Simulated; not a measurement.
**GdPd3: which magnetic order is lowest**

A self-consistent run ends on one state, which hangs on the start. Several orders of GdPd3 are therefore started and their energies compared.

Method: PBE with U = 6 eV on Gd f; plane-wave spin-polarised DFT, collinear, default PAW files, self-consistent single point.

Report form: the programs' logs are mostly left out.

The database entry behind the starting cell differs from later determinations by our own check (about 0.3 % short), so it need not match the best structure at ambient conditions.

### 1. Set-up

The structure is cubic, space group Pm-3m (No. 221). Conventional cell: a = 4.080 Å, b = 4.080 Å, c = 4.080 Å, α = 90.00°, β = 90.00°, γ = 90.00°. Nearest to Gd lie 12 Pd at 2.88 Å. Pd has 4 Gd at 2.88 Å and 8 Pd at 2.88 Å nearest. Farther neighbours are not listed.

### 2. Start 1: ferro +

The density is converged from the given moments; the state reached depends on that start.

All moments start parallel, the simplest order.

input.yaml reads:

```yaml
crystal:
  lattice:
    - [4.08, 0.0, 0.0]
    - [0.0, 4.08, 0.0]
    - [0.0, 0.0, 4.08]
  atoms:
    - { symbol: Gd, position: [0.0, 0.0, 0.0], spin: 7.0 }
    - { symbol: Pd, position: [0.0, 0.5, 0.5] }
    - { symbol: Pd, position: [0.5, 0.0, 0.5] }
    - { symbol: Pd, position: [0.5, 0.5, 0.0] }
magnetization:
  spin_polarized: true
kpoints:
  mp_grid: { grid: [10, 10, 10] }
hamiltonian:
  xc: pbe
  hubbard: { sites: [{ species: Gd, l: f, u_eff: 6.0 }] }
scf:
  occupations: { method: fermi_dirac, width: 0.05 }
  lower_state_search: "off"
checkpoint:
  write: ground.run
  compress: false
  write_wavefunctions: false
  write_every: 100000
output:
  write_density: true
  write_potential: true
  elf: true
  volumetric_format: npy
```

Started as:

```bash
$ dft run input.yaml --threads 2 --pin off --max-ram 5120MiB --backend cpu --events-out ev --progress --plain --runs-dir out
```

The job ended after 20 s (2 threads of Arm Neoverse V1, shared host; peak memory 0.58 GiB).

Site moment by atom:

| atom | site moment (μB) |
| --- | --- |
| Gd1 | 7.03 |
| Pd2 | -0.02 |
| Pd3 | -0.02 |
| Pd4 | -0.02 |

The run ends ferromagnetic, with moments up to 7.03 μB.

Spin density in the ac plane at fractional y = 0.000, with atoms of Gd and Pd within 0.2 Å of it.

Ten even steps from '0' (0 e/Å³) to '9' (14 e/Å³), each cell a mean:
```
74000000000025
21000000000002
00000000000000
00000000000000
00000000000000
00000000000000
00000000000000
00000000000000
00000000000000
00000000000000
00000000000000
10000000000000
63000000000014
96100000000027
```
Columns run along a (4.1 Å), rows up along c (4.1 Å). Atoms in or near the plane, at fractional coordinates: Gd at (0.00, 0.00), Pd at (0.50, 0.50).

Valence density in the ac plane at fractional y = 0.000, with atoms of Gd and Pd within 0.2 Å of it. It is the smooth field of the valence electrons, not physical close to the nuclei.

Ten even steps from '0' (0 e/Å³) to '9' (14 e/Å³), each cell a mean:
```
86200000000036
43100000000023
10000000000000
00000000000000
00000133210000
00000377520000
00001499730000
00001489730000
00000144310000
00000011000000
00000000000000
22000000000012
75200000000036
97200000000148
```
Columns run along a (4.1 Å), rows up along c (4.1 Å). Atoms in or near the plane, at fractional coordinates: Gd at (0.00, 0.00), Pd at (0.50, 0.50).

ELF in the ac plane at fractional y = 0.000, with atoms of Gd and Pd within 0.2 Å of it. It is the smooth field of the valence electrons, not physical close to the nuclei.

Ten even steps from '0' (0.10) to '9' (0.82), each cell a mean:
```
58960011002798
99840011101599
87300122110157
22001233321012
00013455542100
01124554553110
11124532453211
11124543553211
00113555542100
00012344431000
75201122210046
99620111100389
79950011102798
17970011002895
```
Columns run along a (4.1 Å), rows up along c (4.1 Å). Atoms in or near the plane, at fractional coordinates: Gd at (0.00, 0.00), Pd at (0.50, 0.50).

### 3. Run 2 (antiferro q=(0,1/2,1/2) +−)

Wavevectors q are in fractions of the reciprocal vectors of the first cell as typed.

Now an order with opposed moments, at the same cutoff and smearing.

This order needs a doubled cell of 8 atoms.

input.yaml, the sections that differ from step 2:

```yaml
crystal:
  lattice:
    - [4.08, 0.0, 0.0]
    - [0.0, 8.16, 0.0]
    - [0.0, 4.08, 4.08]
  atoms:
    - { symbol: Gd, position: [0.0, 0.0, 0.0], spin: 7.0 }
    - { symbol: Gd, position: [0.0, 0.5, 0.0], spin: -7.0 }
    - { symbol: Pd, position: [0.0, 0.0, 0.5] }
    - { symbol: Pd, position: [0.0, 0.5, 0.5] }
    - { symbol: Pd, position: [0.5, 0.75, 0.5] }
    - { symbol: Pd, position: [0.5, 0.25, 0.5] }
    - { symbol: Pd, position: [0.5, 0.25, 0.0] }
    - { symbol: Pd, position: [0.5, 0.75, 0.0] }
kpoints:
  mp_grid: { grid: [10, 5, 10] }
# magnetization, hamiltonian, scf, checkpoint: as in step 2
# output: removed
```

Wall time 61 s (2 threads); peak memory 1.5 GiB; 2 min of CPU time.

Site moment by atom:

```
atom  site moment (μB)
 Gd1              7.02
 Gd2             -7.02
 Pd3              0.00
 Pd4              0.00
 Pd5              0.00
 Pd6              0.00
 Pd7              0.00
 Pd8              0.00
```

The run ends antiferromagnetic, with moments up to 7.02 μB, 0.544 meV an atom above the first run in free energy.

### 4. Order 3, typed as antiferro q=(1/2,1/2,1/2) +−

A self-consistent run from these starting moments shows which magnetic state they lead to.

The cell is doubled to 8 atoms to hold this order.

This run holds the same structure in another cell (a 4.080 → 8.160 Å, b 8.160 → 5.770 Å, α 45.0 → 60.0°, β 90.0 → 45.0°, γ 90.0 → 45.0°).

input.yaml, the sections that differ from step 3:

```yaml
crystal:
  lattice:
    - [8.16, 0.0, 0.0]
    - [4.08, 4.08, 0.0]
    - [4.08, 0.0, 4.08]
  atoms:
    - { symbol: Gd, position: [0.0, 0.0, 0.0], spin: 7.0 }
    - { symbol: Gd, position: [0.5, 0.0, 0.0], spin: -7.0 }
    - { symbol: Pd, position: [0.5, 0.5, 0.5] }
    - { symbol: Pd, position: [0.0, 0.5, 0.5] }
    - { symbol: Pd, position: [0.0, 0.0, 0.5] }
    - { symbol: Pd, position: [0.5, 0.0, 0.5] }
    - { symbol: Pd, position: [0.0, 0.5, 0.0] }
    - { symbol: Pd, position: [0.5, 0.5, 0.0] }
kpoints:
  mp_grid: { grid: [5, 10, 10] }
# magnetization, hamiltonian, scf, checkpoint: as in step 3
```

Run time: 20 s. Hardware: 2 threads; peak memory 0.9 GiB.

Site moment by atom:

| atom | site moment (μB) |
| --- | --- |
| Gd1 | 7.02 |
| Gd2 | -7.02 |
| Pd3 | 0.00 |
| Pd4 | 0.00 |
| Pd5 | 0.00 |
| Pd6 | 0.00 |
| Pd7 | 0.00 |
| Pd8 | 0.00 |

The run ends antiferromagnetic, with moments up to 7.02 μB, 0.124 meV an atom above the first run in free energy.

### 5. Order 4, typed as antiferro q=(0,0,1/2) +−

This order needs a doubled cell of 8 atoms.

This run holds the same structure in another cell (a 8.160 → 4.080 Å, b 5.770 → 4.080 Å, c 5.770 → 8.160 Å, α 60.0 → 90.0°, β 45.0 → 90.0°, γ 45.0 → 90.0°).

input.yaml, the sections that differ from step 4:

```yaml
crystal:
  lattice:
    - [4.08, 0.0, 0.0]
    - [0.0, 4.08, 0.0]
    - [0.0, 0.0, 8.16]
  atoms:
    - { symbol: Gd, position: [0.0, 0.0, 0.0], spin: 7.0 }
    - { symbol: Gd, position: [0.0, 0.0, 0.5], spin: -7.0 }
    - { symbol: Pd, position: [0.0, 0.5, 0.25] }
    - { symbol: Pd, position: [0.0, 0.5, 0.75] }
    - { symbol: Pd, position: [0.5, 0.0, 0.25] }
    - { symbol: Pd, position: [0.5, 0.0, 0.75] }
    - { symbol: Pd, position: [0.5, 0.5, 0.0] }
    - { symbol: Pd, position: [0.5, 0.5, 0.5] }
kpoints:
  mp_grid: { grid: [10, 10, 5] }
# magnetization, hamiltonian, scf, checkpoint: as in step 4
```

It took 48 s on 2 threads; peak memory 1.4 GiB.

The run ends antiferromagnetic, with moments up to 7.02 μB, 0.806 meV an atom above the first run in free energy.

### 6. The states side by side

Lowest of the starts tried; no proof of the ground state. Ranking, by row:

| typed order | final state | order kept | energy over the lowest (meV an atom) | energy (meV a magnetic atom) | largest moment (μB) | net moment (μB a cell) | atoms |
| --- | --- | --- | --- | --- | --- | --- | --- |
| ferro + | ferromagnetic | yes | 0 | 0 | 7.028 | 7.105 | 4 |
| antiferro q=(1/2,1/2,1/2) +- | antiferromagnetic | yes | 0.124 | 0.497 | 7.025 | 0 | 8 |
| antiferro q=(0,1/2,1/2) +- | antiferromagnetic | yes | 0.544 | 2.175 | 7.023 | 0 | 8 |
| antiferro q=(0,0,1/2) +- | antiferromagnetic | yes | 0.806 | 3.224 | 7.021 | 0 | 8 |

### 7. Do the couplings give these energies?

Couplings from a run on the lowest state (constrained moments), the nearest shells, then any above a tenth of the largest J:

| pair | distance (Å) | mean J (meV) | range within the shell (meV) |
| --- | --- | --- | --- |
| Gd–Gd | 4.08 | -0.156 | 0 |
| Gd–Gd | 5.77 | 0.0631 | 0 |
| Gd–Gd | 7.07 | 0.0473 | 0 |
| Gd–Gd | 8.16 | 0.00843 | 0 |
| Gd–Gd | 9.12 | 0.0160 | 0 |

With E = −Σ J e·e over ordered pairs, summed pair by pair out to 9.99 Å, the orders cost (meV a magnetic atom):

| typed order | self-consistent | from the couplings |
| --- | --- | --- |
| ferro + | 0.0 | 0.0 |
| antiferro q=(1/2,1/2,1/2) +- | 0.5 | -0.3 |
| antiferro q=(0,1/2,1/2) +- | 2.2 | 0.4 |
| antiferro q=(0,0,1/2) +- | 3.2 | 1.5 |

### 8. Outcome

```json
{
 "lowest state found": "ferromagnetic (typed ferro +)",
 "largest site moment in that state": "7.03 μB",
 "net moment a cell in that state": "7.11 μB",
 "next state": "antiferromagnetic, 0.497 meV a magnetic atom higher"
}
```

**Reading.** Of the runs that finished, the ferromagnetic state from the start «ferro +» lies lowest, with moments up to 7.03 μB, 0.50 meV a magnetic atom below the next, an antiferromagnetic state. The two lowest states lie so close that the mesh, the functional or spin–orbit coupling could swap them. The moments on Gd change by no more than 1 % between the orders, so they keep their size. The couplings rank the orders otherwise than the self-consistent runs; why was not tested. These are free energies at a smearing of 0.05 eV; extrapolated to zero width the step to the next state is 1.88 meV a magnetic atom.

**Limits.** Only free energies at a smearing of 0.05 eV are compared; with states at the Fermi level the differences shift at zero width. Only 4 distinct end states were reached, which is no proof of the ground state: further patterns and wavevectors are not in the ranking. The cell is a database entry; whether it is the phase that this substance takes at low temperature was not checked, so the results belong to this structure alone. The program's own search for lower states was off in the run that this rests on. The 4f shell is half filled, so it carries no orbital moment to first order.

[Logs and program files are shortened in this print: banners, set-up blocks, solver, clock and traceback lines can be left out without a mark of their own.]

[Logs are printed without paths, hosts, clocks, repeated set-up lines and the standing remarks that a program may print on its own settings, such as how far it seeks lower states.]

[Hosts, paths, dates, database ids (printed as entryN), source tags and the programs' standing remarks are cut or masked in the printed files.]

[Where a cell is said to come from a database of computed structures, the database is the Materials Project.]
